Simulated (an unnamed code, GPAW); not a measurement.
# SrGe2N2 (model structure): what the settings do to the optical spectrum

Aim: to see which settings the spectrum of SrGe2N2 (model structure) depends on. The structure is a model built here, which may or may not match a known phase. The cell is first relaxed with the unnamed code.

Main program and level: GPAW 26.7.0; DFT, revPBE, plane-wave PAW (GPAW data sets), scalar-relativistic, RPA, optical limit.

Report form: the programs' logs are mostly left out.

## 1. Starting point

The cell holds 5 atoms: 1 Sr, 2 Ge and 2 N. Cell: a = 3.316 Å, b = 3.316 Å, c = 34.551 Å, α = 90.0°, β = 90.0°, γ = 120.0°. All Pb replaced by Ge in a single layer of SrPb2N2. Vacuum lies along c. The height across the vacuum is the one that the program set for its solve, not the one typed.

## 2. Relaxation

Spectra hang on bond lengths, so the cell is first brought to its minimum.

This step: DFT, revPBE, plane-wave PAW, default files, scalar-relativistic, relaxation (unnamed code).

Input file input.yaml:

```yaml
crystal:
  lattice:
    - [3.31588164, 0.0, 0.0]
    - [-1.65794083, 2.87163774, 0.0]
    - [0.0, 0.0, 21.80736046]
  atoms:
    - { symbol: Sr, position: [0.66666667, 0.33333333, 0.5] }
    - { symbol: Ge, position: [0.0, 0.0, 0.37675559] }
    - { symbol: Ge, position: [0.33333333, 0.66666667, 0.62324441] }
    - { symbol: "N", position: [0.0, 0.0, 0.5693764] }
    - { symbol: "N", position: [0.33333333, 0.66666667, 0.4306236] }
  periodic: [true, true, false]
kpoints:
  mp_grid: { grid: [8, 8, 1] }
scf:
  occupations: { method: fermi_dirac, width: 0.05 }
hamiltonian:
  xc: revpbe
output:
  forces: true
  stress: true
  write_density: true
  write_potential: true
  elf: true
  volumetric_format: npy
relax:
  f_tol: 0.02
  max_steps: 50
  cell: {}
```

Launch:

```console
> dft run input.yaml --threads 1 --pin off --max-ram 4096MiB --backend cpu --events-out ev --progress --plain --runs-dir out
```

Run time: 38 s. Hardware: 1 thread of Arm Neoverse V2, shared host; peak memory 0.54 GiB.

With the open boundary the program solves in a cell lengthened to 34.6 Å along the normal; volumes below are of that cell.

Relaxation path:

```
step  energy less that of the first step (eV)  largest force component (eV/Å)  volume (Å³)
   1                                   0.0000                          2.0884       328.99
   2                                  -0.4051                          0.2829       334.49
   3                                  -0.3714                          0.7830       322.88
   4                                  -0.4289                          0.0027       328.92
   5                                  -0.4291                          0.0042       328.50
  6*                                  -0.4290                          0.0042       328.50
```

Relaxation steps marked * repeat the geometry before them on a plane-wave basis chosen anew for their cell, so energy and pressure can jump there. Relaxation step 3 was tried and not accepted.

The run keeps the 12 symmetry operations that it works with, so distortions that break them were not tested.

```
cell as run  before  after  change
      a (Å)   3.316  3.313  -0.1 %
      b (Å)   3.316  3.313  -0.1 %
```

The atoms that moved most (Å, along periodic axes as changes of fractional coordinates times the final cell, across vacuum about the mean position):

```
atom     dx     dy      dz  length
  N4  0.000  0.000   0.239   0.239
  N5  0.000  0.000  -0.239   0.239
 Ge2  0.000  0.000  -0.152   0.152
 Ge3  0.000  0.000   0.152   0.152
```

Final coordinates:

```
Sr Ge N
1.0
     3.31341    0.00000    0.00000
    -1.65671    2.86950    0.00000
     0.00000    0.00000   34.55054
Sr Ge N
1 2 2
Cartesian
  1.6567 0.9565 10.9037
  0.0000 0.0000 8.0637
  0.0000 1.9130 13.7436
  0.0000 0.0000 12.6555
  0.0000 1.9130 9.1519
```

The relaxation ends with a largest force component of 0.0042 eV/Å.

## 3. Ground state

First the ground state: is it a metal or has it a gap?

This step: DFT, revPBE, plane-wave PAW (GPAW data sets), scalar-relativistic, ground state (GPAW 26.7.0).

The cell differs from the one that the last finished run ended in (c 34.551 → 21.807 Å).

Input file gs.py:

```python
from ase import Atoms
from ase.dft.bandgap import bandgap
from gpaw import GPAW, PW, FermiDirac

atoms = Atoms(['Sr', 'Ge', 'Ge', 'N', 'N'],
              cell=[[3.31341462, 0.00000001, 0.00000000],
                    [-1.65670731, 2.86950123, 0.00000000],
                    [0.00000000, 0.00000000, 21.80736046]],
              scaled_positions=[[0.66666667, 0.33333333, 0.50000000],
                                [1.00000000, 1.00000000, 0.36977088],
                                [0.33333333, 0.66666667, 0.63022912],
                                [1.00000000, 1.00000000, 0.58033182],
                                [0.33333333, 0.66666667, 0.41966818]],
              pbc=[True, True, False])
atoms.calc = GPAW(mode=PW(400), xc='revPBE', kpts={'size': (8, 8, 1), 'gamma': True},
                  occupations=FermiDirac(0.05), maxiter=150, txt='gs.txt')
print('energy (eV)', atoms.get_potential_energy())
print('Fermi level (eV)', atoms.calc.get_fermi_level())
print('valence electrons', atoms.calc.get_number_of_electrons())
print('gap (eV)', bandgap(atoms.calc, output=None)[0])
print('direct gap (eV)', bandgap(atoms.calc, direct=True, output=None)[0])
atoms.calc.write('gs.gpw')
```

Launch:

```console
> OMP_NUM_THREADS=1 python gs.py
```

Numbers from this step:

* energy: -22.83 eV
* Fermi energy: 0.1492 eV
* gap on the k-mesh: 1.570 eV
* direct gap on the mesh: 1.695 eV
* electrons: 28

There is a gap, 1.57 eV on this mesh (points off the mesh can give less), so no carriers' term is needed.

## 4. Bands for the response

At the fixed density, many empty bands are solved on the mesh of the response, since the spectrum sums over them.

This step: DFT, revPBE, plane-wave PAW (GPAW data sets), scalar-relativistic, bands at fixed density (GPAW 26.7.0).

Input file nscf.py:

```python
from ase.dft.bandgap import bandgap
from gpaw import GPAW, FermiDirac

calc = GPAW('gs.gpw').fixed_density(kpts={'size': (14, 14, 1), 'gamma': True}, nbands=64, convergence={'bands': 58},
                                    occupations=FermiDirac(0.001), txt='nscf.txt')
print('gap (eV)', bandgap(calc, output=None)[0])
print('direct gap (eV)', bandgap(calc, direct=True, output=None)[0])
print('top band over the Fermi level (eV)', min(calc.get_eigenvalues(kpt=k)[57] for k in range(len(calc.get_ibz_k_points()))) - calc.get_fermi_level())
calc.write('full.gpw', mode='all')
```

Launch:

```console
> OMP_NUM_THREADS=1 python nscf.py
```

## 5. Dielectric function, RPA

Local fields let the induced charge screen the field inside the cell, which as a rule lowers ε, most along directions where the density is uneven.

This step: DFT, revPBE, plane-wave PAW (GPAW data sets), scalar-relativistic, RPA, optical limit (GPAW 26.7.0).

Input file df.py:

```python
from gpaw.response.df import DielectricFunction

df = DielectricFunction('full.gpw', frequencies={'type': 'nonlinear', 'domega0': 0.03, 'omega2': 8},
                        ecut=50,
                        eta=0.2,
                        nbands=58,
                        truncation='2D',
                        txt='df.txt')
for direction in ['x', 'z']:
    df.get_polarizability(xc='RPA', direction=direction, filename=f'df_{direction}.csv')
```

Launch:

```console
> OMP_NUM_THREADS=1 python df.py
```

Read-outs, printed or worked out from the files:

```
static polarisability along x : 5.422 Å
```

The absorbance of the free sheet, E ∥ x has structure finer than the step of the table below, so its rows give means over 1 eV, whole bins alone (the curve runs from 0 to 19.1 eV). Peaks (eV: height): 3.9: 19.5, 4.9: 21.1, 6.6: 19.5.

Sum at mesh points, not converged in k; values under the direct gap are tails of Lorentzian lines. Table of absorbance of the free sheet, E ∥ x by photon energy; means over each step:

photon energy (eV), absorbance of the free sheet, E ∥ x (%) and a bar:
```
        1        0.1 
        2        0.8 #
        3        7.8 ############
        4       17.6 ###########################
        5       19.3 ##############################
        6       18.1 ############################
        7       16.9 ##########################
        8       11.8 ##################
        9        9.5 ###############
       10        8.4 #############
       11        5.6 #########
       12        5.2 ########
       13        4.8 #######
       14        4.9 ########
       15        5.3 ########
       16        5.5 ########
       17        4.5 #######
       18        4.3 #######
```

## 6. Local-field cutoff, 130 eV

Local fields come from the short-wavelength part of the response; the cutoff sets how many plane waves describe it.

Input file df.py:

```python
from gpaw.response.df import DielectricFunction

df = DielectricFunction('full.gpw', frequencies={'type': 'nonlinear', 'domega0': 0.03, 'omega2': 8},
                        ecut=130,
                        eta=0.2,
                        nbands=58,
                        truncation='2D',
                        txt='df.txt')
for direction in ['z']:
    df.get_polarizability(xc='RPA', direction=direction, filename=f'df_{direction}.csv')
```

Launch:

```console
> OMP_NUM_THREADS=1 python df.py
```

The Im polarisability per area has structure finer than the step of the table below, so its rows give means over 0.5 eV, whole bins alone (the curve runs from 0 to 19.1 eV). Peaks (eV: height): base run 14.22: 0.826; local-field cutoff, 130 eV 14.22: 0.850.

The runs together. Im polarisability per area against photon energy; means over each step:

```
photon energy (eV)  base run (Å)  local-field cutoff, 130 eV (Å)
               0.5       0.00130                         0.00127
               1.0       0.00310                         0.00303
               1.5       0.00832                         0.00805
               2.0        0.0213                          0.0204
               2.5        0.0251                          0.0242
               3.0        0.0397                          0.0385
               3.5        0.0698                          0.0680
               4.0        0.0805                          0.0802
               4.5        0.0776                          0.0789
               5.0        0.0924                          0.0923
               5.5         0.118                           0.118
               6.0         0.152                           0.151
               6.5         0.189                           0.188
               7.0         0.188                           0.188
               7.5         0.210                           0.209
               8.0         0.186                           0.187
               8.5         0.160                           0.162
               9.0         0.151                           0.153
               9.5         0.141                           0.143
              10.0         0.175                           0.175
              10.5         0.213                           0.212
              11.0         0.270                           0.269
              11.5         0.320                           0.319
              12.0         0.383                           0.382
              12.5         0.417                           0.414
              13.0         0.574                           0.569
              13.5         0.621                           0.608
              14.0         0.745                           0.743
              14.5         0.760                           0.778
              15.0         0.679                           0.680
              15.5         0.683                           0.679
              16.0         0.666                           0.663
              16.5         0.676                           0.672
              17.0         0.770                           0.766
              17.5         0.757                           0.757
              18.0         0.769                           0.766
              18.5         0.772                           0.766
```

## 7. Scissors of 2 eV

The gap is opened by hand; the transitions move up and the static response falls.

Input file df.py:

```python
from gpaw.response.df import DielectricFunction

df = DielectricFunction('full.gpw', frequencies={'type': 'nonlinear', 'domega0': 0.03, 'omega2': 8},
                        ecut=50,
                        eta=0.2,
                        nbands=58,
                        truncation='2D',
                        eshift=2,
                        txt='df.txt')
for direction in ['x']:
    df.get_polarizability(xc='RPA', direction=direction, filename=f'df_{direction}.csv')
```

Launch:

```console
> OMP_NUM_THREADS=1 python df.py
```

Read-outs, printed or worked out from the files:

| Property | Result |
| --- | --- |
| static polarisability along x | 3.885 Å |

The absorbance of the free sheet has structure finer than the step of the table below, so its rows give means over 0.5 eV, whole bins alone (the curve runs from 0 to 19.1 eV). Peaks (eV: height): base run 3.89: 19.5, 4.89: 21.1, 6.60: 19.5; scissors of 2 eV 5.92: 26.6, 6.87: 27.1, 8.58: 24.2.

The runs together. Table of absorbance of the free sheet by photon energy; means over each step:

```
photon energy (eV)  base run (%)  scissors of 2 eV (%)
               0.5        0.0204               0.00591
               1.0        0.0869                0.0232
               1.5         0.250                0.0555
               2.0         0.731                 0.109
               2.5          2.45                 0.198
               3.0          7.80                 0.353
               3.5          14.3                 0.669
               4.0          18.4                  1.53
               4.5          18.3                  4.34
               5.0          20.0                  12.2
               5.5          18.8                  20.6
               6.0          17.9                  25.1
               6.5          18.3                  24.3
               7.0          16.8                  25.8
               7.5          14.1                  24.0
               8.0          11.6                  22.6
               8.5          10.1                  22.8
               9.0          9.14                  20.8
               9.5          9.72                  17.4
              10.0          8.43                  14.3
              10.5          6.89                  12.3
              11.0          5.39                  11.1
              11.5          5.13                  11.6
              12.0          5.26                  10.1
              12.5          4.99                  8.27
              13.0          4.76                  6.44
              13.5          5.03                  6.08
              14.0          4.96                  6.19
              14.5          4.58                  5.85
              15.0          5.28                  5.57
              15.5          5.87                  5.86
              16.0          5.50                  5.79
              16.5          5.01                  5.32
              17.0          4.51                  6.07
              17.5          4.20                  6.71
              18.0          4.24                  6.28
              18.5          4.49                  5.71
```

The static polarisability goes from 5.42 to 3.89 Å.

## 8. Fewer bands

Transitions reach only as high as the empty bands summed, and the bands left out also lower the static response.

Edit df.py of step 7 so:

```diff
@@ -5,5 +5,4 @@
                         eta=0.2,
-                        nbands=58,
+                        nbands=28,
                         truncation='2D',
-                        eshift=2,
                         txt='df.txt')
```

Launch:

```console
> OMP_NUM_THREADS=1 python df.py
```

Numbers from this step:

* static polarisability along x: 5.278 Å

(Continued in part 2 of 2.)

[Machine, clock and banner lines and Python warnings are left out of the logs.]

[Logs are printed without paths, hosts, clocks, repeated set-up lines and the standing remarks that a program may print on its own settings, such as how far it seeks lower states.]

[Hosts, paths, dates, database ids (printed as entryN), source tags and the programs' standing remarks are cut or masked in the printed files.]
